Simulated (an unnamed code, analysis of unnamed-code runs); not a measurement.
## SnO2 (P4_2/mnm), nudged elastic band: V_O hop (2.9 Å) (q = 0)

Wanted: path and barrier of a jump of O in SnO2 (P4_2/mnm) at charge 0. The case: V_O hop (2.9 Å), in a cell of 72 host atoms with 1 O taken out.

Calculated with the unnamed code; plane-wave PAW DFT, PBEsol; nudged elastic band between two relaxed defect structures; PAW set soft_1.

## 1. The structure

The cell holds 71 atoms: 24 Sn and 47 O. Its edges and angles: a = 9.536 Å, b = 9.536 Å, c = 9.636 Å, α = 90.0°, β = 90.0°, γ = 90.0°. It derives from SnO2 (space group P4_2/mnm). Nearest the centre at fractional (0.375, 0.472, 0.417): O12 at 1.46 Å, Sn61 at 1.46 Å, O44 at 2.36 Å, Sn7 at 2.56 Å, O22 at 2.70 Å, O18 at 2.70 Å, Sn67 at 2.70 Å, O28 at 2.85 Å.

The cell's shortest repeat is 9.5 Å.

## 2. Relaxation of the start point, charge 0

The ends come first: from an unrelaxed start the top is counted from too high an energy, and the barrier comes out too low. Small random displacements break the symmetry of the ideal sites, so that the defect can distort if it gains by it.

q0.start/input.yaml reads:

```yaml
crystal:
  lattice:
    - [9.53562392, 0.0, 0.0]
    - [0.0, 9.53562392, 0.0]
    - [0.0, 0.0, 9.63570775]
  atoms:
    - { symbol: Sn, position: [0.25, 0.25, 0.16666667] }
    - { symbol: Sn, position: [0.0, 0.0, 0.0] }
    - { symbol: O, position: [0.09686392, 0.40313608, 0.16666667] }
    - { symbol: O, position: [0.40313608, 0.09686392, 0.16666667] }
    - { symbol: O, position: [0.15313608, 0.15313608, 0.0] }
    - { symbol: O, position: [0.34686392, 0.34686392, 0.0] }
    - { symbol: Sn, position: [0.25, 0.25, 0.5] }
    - { symbol: Sn, position: [0.0, 0.0, 0.33333333] }
    - { symbol: O, position: [0.09686392, 0.40313608, 0.5] }
    - { symbol: O, position: [0.40313608, 0.09686392, 0.5] }
    - { symbol: O, position: [0.15313608, 0.15313608, 0.33333333] }
    - { symbol: O, position: [0.34686392, 0.34686392, 0.33333333] }
    - { symbol: Sn, position: [0.25, 0.25, 0.83333333] }
    - { symbol: Sn, position: [0.0, 0.0, 0.66666667] }
    - { symbol: O, position: [0.09686392, 0.40313608, 0.83333333] }
    - { symbol: O, position: [0.40313608, 0.09686392, 0.83333333] }
    - { symbol: O, position: [0.15313608, 0.15313608, 0.66666667] }
    - { symbol: O, position: [0.34686392, 0.34686392, 0.66666667] }
    - { symbol: Sn, position: [0.25, 0.75, 0.16666667] }
    - { symbol: Sn, position: [0.0, 0.5, 0.0] }
    - { symbol: O, position: [0.09686392, 0.90313608, 0.16666667] }
    - { symbol: O, position: [0.40313608, 0.59686392, 0.16666667] }
    - { symbol: O, position: [0.15313608, 0.65313608, 0.0] }
    - { symbol: O, position: [0.34686392, 0.84686392, 0.0] }
    - { symbol: Sn, position: [0.25, 0.75, 0.5] }
    - { symbol: Sn, position: [0.0, 0.5, 0.33333333] }
    - { symbol: O, position: [0.09686392, 0.90313608, 0.5] }
    - { symbol: O, position: [0.15313608, 0.65313608, 0.33333333] }
    - { symbol: O, position: [0.34686392, 0.84686392, 0.33333333] }
    - { symbol: Sn, position: [0.25, 0.75, 0.83333333] }
    - { symbol: Sn, position: [0.0, 0.5, 0.66666667] }
    - { symbol: O, position: [0.09686392, 0.90313608, 0.83333333] }
    - { symbol: O, position: [0.40313608, 0.59686392, 0.83333333] }
    - { symbol: O, position: [0.15313608, 0.65313608, 0.66666667] }
    - { symbol: O, position: [0.34686392, 0.84686392, 0.66666667] }
    - { symbol: Sn, position: [0.75, 0.25, 0.16666667] }
    - { symbol: Sn, position: [0.5, 0.0, 0.0] }
    - { symbol: O, position: [0.59686392, 0.40313608, 0.16666667] }
    - { symbol: O, position: [0.90313608, 0.09686392, 0.16666667] }
    - { symbol: O, position: [0.65313608, 0.15313608, 0.0] }
    - { symbol: O, position: [0.84686392, 0.34686392, 0.0] }
    - { symbol: Sn, position: [0.75, 0.25, 0.5] }
    - { symbol: Sn, position: [0.5, 0.0, 0.33333333] }
    - { symbol: O, position: [0.59686392, 0.40313608, 0.5] }
    - { symbol: O, position: [0.90313608, 0.09686392, 0.5] }
    - { symbol: O, position: [0.65313608, 0.15313608, 0.33333333] }
    - { symbol: O, position: [0.84686392, 0.34686392, 0.33333333] }
    - { symbol: Sn, position: [0.75, 0.25, 0.83333333] }
    - { symbol: Sn, position: [0.5, 0.0, 0.66666667] }
    - { symbol: O, position: [0.59686392, 0.40313608, 0.83333333] }
    - { symbol: O, position: [0.90313608, 0.09686392, 0.83333333] }
    - { symbol: O, position: [0.65313608, 0.15313608, 0.66666667] }
    - { symbol: O, position: [0.84686392, 0.34686392, 0.66666667] }
    - { symbol: Sn, position: [0.75, 0.75, 0.16666667] }
    - { symbol: Sn, position: [0.5, 0.5, 0.0] }
    - { symbol: O, position: [0.59686392, 0.90313608, 0.16666667] }
    - { symbol: O, position: [0.90313608, 0.59686392, 0.16666667] }
    - { symbol: O, position: [0.65313608, 0.65313608, 0.0] }
    - { symbol: O, position: [0.84686392, 0.84686392, 0.0] }
    - { symbol: Sn, position: [0.75, 0.75, 0.5] }
    - { symbol: Sn, position: [0.5, 0.5, 0.33333333] }
    - { symbol: O, position: [0.59686392, 0.90313608, 0.5] }
    - { symbol: O, position: [0.90313608, 0.59686392, 0.5] }
    - { symbol: O, position: [0.65313608, 0.65313608, 0.33333333] }
    - { symbol: O, position: [0.84686392, 0.84686392, 0.33333333] }
    - { symbol: Sn, position: [0.75, 0.75, 0.83333333] }
    - { symbol: Sn, position: [0.5, 0.5, 0.66666667] }
    - { symbol: O, position: [0.59686392, 0.90313608, 0.83333333] }
    - { symbol: O, position: [0.90313608, 0.59686392, 0.83333333] }
    - { symbol: O, position: [0.65313608, 0.65313608, 0.66666667] }
    - { symbol: O, position: [0.84686392, 0.84686392, 0.66666667] }
basis:
  ecutwfc: 420
  xc_grid: 2
hamiltonian:
  xc: pbesol
  pseudopotentials: { kind: paw, paw: { folder: soft_1 }, xc_functional: pbe }
kpoints:
  mp_grid: { grid: [1, 1, 1], shift: [0.25, 0.25, 0.25] }
scf:
  occupations: { method: fixed }
  max_iter: 150
output:
  forces: true
relax:
  f_tol: 0.02
  max_steps: 70
  random_displacement: { amplitude: 0.03, seed: 207 }
```

On the command line:

```sh
> dft run input.yaml --threads 4 --pin off --max-ram 8478MiB --backend cpu --events-out ev --progress --plain --runs-dir out
```

Numbers of over 12 decimals in the logs are rounded to 6 here.

The log of the run:

```text
[... repeated set-up lines and file paths are left out, and long positions are rounded to six places ...]
The last accepted step is kept in <dir> (removed where the run ends without a failure and the disk answers)
Engine: dft, aarch64-unknown-linux-gnu
Pseudopotentials: kind: paw
Pseudopotential: Sn, paw, valence charge 14, recommended cutoff 420 eV (normal), soft_1/Sn.paw
Pseudopotential: O, paw, valence charge 6, recommended cutoff 420 eV (normal), soft_1/O.paw
Functional definition: PBEsol
  exchange = pbesol_x
  correlation = pbesol_c
Crystal: 71 atoms, lattice volume = 876.157 Å³
Basis set: ecut = 420 eV, 17081 PW (Γ), exchange–correlation on 128×128×144 points (8 copies of the dense FFT grid, shifted against one another)
Bands: 380, of which v1, the nominal top of the filled ones, is band 309 counted from 1 (308 counted from 0)
Symmetry: 1 space group operations
k-points: 1
Non-local potential: Sn, projectors of the file, l = 0: 2, l = 1: 2, l = 2: 2, l = 3: 1
Non-local potential: O, projectors of the file, l = 0: 2, l = 1: 2, l = 2: 1
PAW form: soft (Blöchl's): semilocal exchange-correlation on the pseudo side does not see the compensation charge
PAW frozen core: Sn, regenerated for the run's functional, and the local potential with it (the file was generated under x = pbe(κ = 0.804, μ = 0.219515), c = pbe(β = 0.066725))
PAW frozen core: O, regenerated for the run's functional, and the local potential with it (the file was generated under x = pbe(κ = 0.804, μ = 0.219515), c = pbe(β = 0.066725))
PAW one-centre angular grid: Sn, 590 points (default); XC on 64 Gauss nodes
PAW one-centre angular grid: O, 110 points (default); XC on 64 Gauss nodes
Initial density: superposition of atomic densities (chi_scale 0.1, normalization cell, long waves kept (reshape's long-wave potential 0.24 eV rms))
Initial wavefunctions: pseudopotential atomic-orbital guess
Functional: x = pbesol(κ = 0.804, μ = 0.123457), c = pbesol(β = 0.046)
SCF iter   1: F=—  HF=-169162.615232 eV  |F-HF|=—  |Δ(HF+E_count)|=         —  Δρ=6.75e-2  dr2=2.98e1  ethr=3.10e-3  ⟨swp⟩=4.0  Hψ=1226  notcnv=0  defer=68
preconditioner: auto → Resta (q_TF=auto, 2.574 Å⁻¹)  ε∞=3.5  [insulator: Δε(μ)=1.563 eV  Ē_g=19.748 eV  n_scr=250 (ndim 8)  ℏωp=31.2 eV  f_vac=0.000  ε∞_Penn≈3.5]
SCF iter   2: F=—  HF=-169156.847317 eV  |F-HF|=—  |Δ(HF+E_count)|=    5.77e0  Δρ=3.43e-2  dr2=5.46e0  ethr=3.10e-3  ⟨swp⟩=3.0  Hψ=724  notcnv=0  defer=68
SCF iter   3: F=—  HF=-169156.104631 eV  |F-HF|=—  |Δ(HF+E_count)|=   7.43e-1  Δρ=1.01e-2  dr2=8.68e-1  ethr=8.83e-4  ⟨swp⟩=3.0  Hψ=628  notcnv=0  defer=68
SCF iter   4: F=—  HF=-169156.015189 eV  |F-HF|=—  |Δ(HF+E_count)|=   8.94e-2  Δρ=2.28e-3  dr2=3.43e-2  ethr=1.40e-4  ⟨swp⟩=2.0  Hψ=473  notcnv=0  defer=69
SCF iter   5: F=—  HF=-169156.034442 eV  |F-HF|=—  |Δ(HF+E_count)|=   1.93e-2  Δρ=1.11e-3  dr2=8.92e-3  ethr=5.54e-6  ⟨swp⟩=2.0  Hψ=460  notcnv=0  defer=69
SCF iter   6: F=—  HF=-169156.036851 eV  |F-HF|=—  |Δ(HF+E_count)|=   2.41e-3  Δρ=5.77e-4  dr2=2.51e-3  ethr=1.44e-6  ⟨swp⟩=2.0  Hψ=500  notcnv=0  defer=69
SCF iter   7: F=—  HF=-169156.037090 eV  |F-HF|=—  |Δ(HF+E_count)|=   2.40e-4  Δρ=1.78e-4  dr2=2.54e-4  ethr=4.06e-7  ⟨swp⟩=2.0  Hψ=435  notcnv=0  defer=69
SCF iter   8: F=—  HF=-169156.037148 eV  |F-HF|=—  |Δ(HF+E_count)|=   5.73e-5  Δρ=7.52e-5  dr2=4.33e-5  ethr=4.10e-8  ⟨swp⟩=2.0  Hψ=498  notcnv=0  defer=69
SCF iter   9: F=-169156.037148 eV  HF=-169156.037147 eV  |F-HF|=6.30e-7  |Δ(HF+E_count)|=   7.13e-7  Δρ=1.33e-5  dr2=1.53e-6  ethr=1.62e-9  ⟨swp⟩=4.0  Hψ=1144  notcnv=0
SCF 1 converged in 9 iterations: F = -169156.037148 eV  dr2 = 1.53e-6
  greatest PAW one-centre occupation: 0.997 electrons in one spin orbital (limit 2), on the Sn atom at site 48 (counted from 0), in its partial waves of l = 2
relax step   1: F+E_penalty+E_count = -169156.03714763 eV  Δ(F+E_penalty+E_count) = +0.000e0 eV  max|allowed force component| = 1.077e0 eV/Å  Δτ_max = 0.0000 Å  (9 SCF iters, dr2 threshold 1.00e-5 eV, accepted)
[... the SCF cycles and remarks between the steps are left out from here to the last step ...]
relax step   2: F+E_penalty+E_count = -169156.48054812 eV  Δ(F+E_penalty+E_count) = -4.434e-1 eV  max|allowed force component| = 3.654e-1 eV/Å  Δτ_max = 0.0539 Å  (6 SCF iters, dr2 threshold 7.25e-5 eV, accepted)
relax step   3: F+E_penalty+E_count = -169156.56494080 eV  Δ(F+E_penalty+E_count) = -8.439e-2 eV  max|allowed force component| = 3.542e-2 eV/Å  Δτ_max = 0.0346 Å  (7 SCF iters, dr2 threshold 8.34e-6 eV, accepted)
relax step   4: F+E_penalty+E_count = -169156.56568213 eV  Δ(F+E_penalty+E_count) = -7.413e-4 eV  max|allowed force component| = 2.220e-2 eV/Å  Δτ_max = 0.0050 Å  (7 SCF iters, accepted)
SCF iter   1: F=—  HF=-169156.565247 eV  |F-HF|=—  |Δ(HF+E_count)|=         —  Δρ=3.44e-4  dr2=6.20e-4  ethr=7.79e-7  ⟨swp⟩=4.0  Hψ=703  notcnv=0  defer=69
SCF iter   2: F=—  HF=-169156.565086 eV  |F-HF|=—  |Δ(HF+E_count)|=   1.61e-4  Δρ=1.55e-4  dr2=9.71e-5  ethr=1.00e-7  ⟨swp⟩=2.0  Hψ=719  notcnv=0  defer=68
SCF iter   3: F=—  HF=-169156.565990 eV  |F-HF|=—  |Δ(HF+E_count)|=   9.04e-4  Δρ=5.83e-5  dr2=2.22e-5  ethr=1.57e-8  ⟨swp⟩=2.0  Hψ=625  notcnv=0  defer=64
SCF iter   4: F=—  HF=-169156.565990 eV  |F-HF|=—  |Δ(HF+E_count)|=   1.11e-7  Δρ=2.37e-5  dr2=4.04e-6  ethr=3.60e-9  ⟨swp⟩=2.0  Hψ=579  notcnv=0  defer=64
SCF iter   5: F=—  HF=-169156.565990 eV  |F-HF|=—  |Δ(HF+E_count)|=   3.82e-7  Δρ=9.48e-6  dr2=7.19e-7  ethr=6.53e-10  ⟨swp⟩=2.0  Hψ=579  notcnv=0  defer=64
SCF iter   6: F=-169156.565990 eV  HF=-169156.565990 eV  |F-HF|=3.45e-8  |Δ(HF+E_count)|=   3.87e-8  Δρ=3.21e-6  dr2=8.38e-8  ethr=1.62e-11  ⟨swp⟩=3.0  Hψ=1581  notcnv=0
SCF 5 converged in 6 iterations: F = -169156.565990 eV  dr2 = 8.38e-8
relax step   5: F+E_penalty+E_count = -169156.56599009 eV  Δ(F+E_penalty+E_count) = -3.080e-4 eV  max|allowed force component| = 1.587e-2 eV/Å  Δτ_max = 0.0054 Å  (6 SCF iters, accepted)
SCF converged after 6 iterations
Free energy (F): -169156.565990 eV
Harris-Foulkes:  -169156.565990 eV  (|F-HF|=3.45e-8)
Internal energy: -169156.565990 eV  (E = F + TS)
E sigma→0 (E₀):  -169156.565990 eV
Fermi energy:    10.050228 eV
--- Per-component energies (eV) ---
  E_band       = -1657.496672
  E_kinetic    = 12011.493497
  E_local      = -38537.966582  (includes V_loc(G=0)·N_el)
  E_nonlocal   = 6018.422933
  E_hartree    = 17484.606541
  E_xc         = -6292.344966
  E_vxc        = -6173.244195  (∫ρ·V_xc dr)
  E_paw        = -110589.402302  (= ΣΔE_a)
  E_vpaw       = -9945.460317  (= ΣTr[D̂ρ^β])
  E_aug_tail   = 0.045945  (compensation charges beyond the density's cutoff)
  E_ewald      = -49259.915738
  E_core_change = 8.494681  (= ΣΔE_core)
  E_smearing   = -0.000000  (= −TS)
  E_closure    = 0.000000  (closes the sum)
  Σ components = -169156.565990   (vs F -169156.565990, Δ=0.00e0)
--- Forces (eV/Å), atoms counted from 1 ---
  atom   1  Sn     0.00289770    -0.00083333    -0.00192767
  atom   2  Sn     0.00091209    -0.00124793     0.00082407
  [... 4 atoms left out ...]
  atom   7  Sn    -0.00019470     0.00039809     0.00356692
  [... 1 atom left out ...]
  atom   9  O     -0.00063410     0.00137856    -0.00161384
  [... 2 atoms left out ...]
  atom  12  O     -0.00117921    -0.00239089    -0.00327978
  [... 5 atoms left out ...]
  atom  18  O     -0.00185965    -0.00174289     0.00176719
  [... 3 atoms left out ...]
  atom  22  O      0.00027831    -0.00010860    -0.00432433
  [... 2 atoms left out ...]
  atom  25  Sn    -0.01586762     0.01283151     0.00295938
  [... 2 atoms left out ...]
  atom  28  O      0.00520494    -0.00340640     0.00318392
  [... 15 atoms left out ...]
  atom  44  O      0.00639669    -0.00686290     0.00329079
  [... 16 atoms left out ...]
  atom  61  Sn    -0.00580348     0.00813078     0.00255780
  [... 5 atoms left out ...]
  atom  67  Sn    -0.00022623     0.00181390     0.00033086
  [... 4 atoms left out ...]
  max |Σ_I F_I| component: 2.31e-5 eV/Å
--- Relaxed structure (5 steps of the walk, 5 accepted, 0 SCFs on fresh bases) ---
  F+E_penalty+E_count = -169156.56599009 eV   max|allowed force component| = 1.587e-2 eV/Å
  atoms:
    - { symbol: Sn, position: [0.249646, 0.250219, 0.166580] }
    - { symbol: Sn, position: [0.000241, 0.000136, -6.231160280270701e-5] }
    [... 4 atoms left out ...]
    - { symbol: Sn, position: [0.248542, 0.247941, 0.500021] }
    [... 1 atom left out ...]
    - { symbol: O, position: [0.096020, 0.401983, 0.499942] }
    [... 2 atoms left out ...]
    - { symbol: O, position: [0.344061, 0.348236, 0.334865] }
    [... 5 atoms left out ...]
    - { symbol: O, position: [0.343859, 0.348960, 0.665150] }
    [... 3 atoms left out ...]
    - { symbol: O, position: [0.403338, 0.598017, 0.165058] }
    [... 2 atoms left out ...]
    - { symbol: Sn, position: [0.249792, 0.750566, 0.499975] }
    [... 2 atoms left out ...]
    - { symbol: O, position: [0.157055, 0.649524, 0.333736] }
    [... 15 atoms left out ...]
    - { symbol: O, position: [0.597124, 0.403241, 0.499905] }
    [... 16 atoms left out ...]
    - { symbol: Sn, position: [0.497818, 0.502308, 0.334884] }
    [... 5 atoms left out ...]
    - { symbol: Sn, position: [0.497845, 0.502764, 0.664850] }
    [... 4 atoms left out ...]
```

Wall time 88 s (4 threads of Arm Neoverse V1, shared host); peak memory 1.8 GiB.

The steps of the relaxation:

| step | energy less that of the first step (eV) | largest force component (eV/Å) |
| --- | --- | --- |
| 1 | 0.0000 | 1.0772 |
| 2 | -0.4434 | 0.3654 |
| 3 | -0.5278 | 0.0354 |
| 4 | -0.5285 | 0.0222 |
| 5 | -0.5288 | 0.0159 |

The atoms that moved most (Å, from the sites as typed, ahead of the random displacement, the mean shift of all atoms taken out):

| atom | dx | dy | dz | length |
| --- | --- | --- | --- | --- |
| O29 | 0.043 | -0.042 | 0.008 | 0.061 |
| O34 | 0.042 | -0.043 | -0.007 | 0.061 |
| O28 | 0.036 | -0.037 | 0.004 | 0.052 |
| O35 | 0.036 | -0.036 | -0.004 | 0.051 |
| O64 | -0.018 | 0.030 | 0.014 | 0.038 |
| O18 | -0.030 | 0.018 | -0.014 | 0.037 |
| Sn67 | -0.022 | 0.024 | -0.017 | 0.037 |
| O12 | -0.028 | 0.011 | 0.015 | 0.034 |

Neighbours of O12 at the end:

| atom | distance (Å) |
| --- | --- |
| Sn7 | 2.068 |
| Sn61 | 2.076 |
| Sn1 | 2.077 |
| O11 | 2.611 |
| O9 | 2.896 |
| O3 | 2.915 |
| O38 | 2.932 |
| O44 | 2.937 |
| O10 | 2.939 |
| O4 | 2.944 |
| O22 | 2.944 |

This step gave:

```
free energy                                                                                       : -169156.5660 eV
r.m.s. move of the farther half of the atoms                                                      : 0.01021 Å
largest move from the ideal geometry of this structure, a common shift of the far atoms taken out : 0.06129 Å
```

The relaxation gained 0.529 eV and ended with a largest force component of 0.016 eV/Å.

(Continued in part 2 of 5.)

[Logs are printed without paths, hosts, clocks, repeated set-up lines and the standing remarks that a program may print on its own settings, such as how far it seeks lower states.]

[Hosts, paths, dates, database ids (printed as entryN), source tags and the programs' standing remarks are cut or masked in the printed files.]
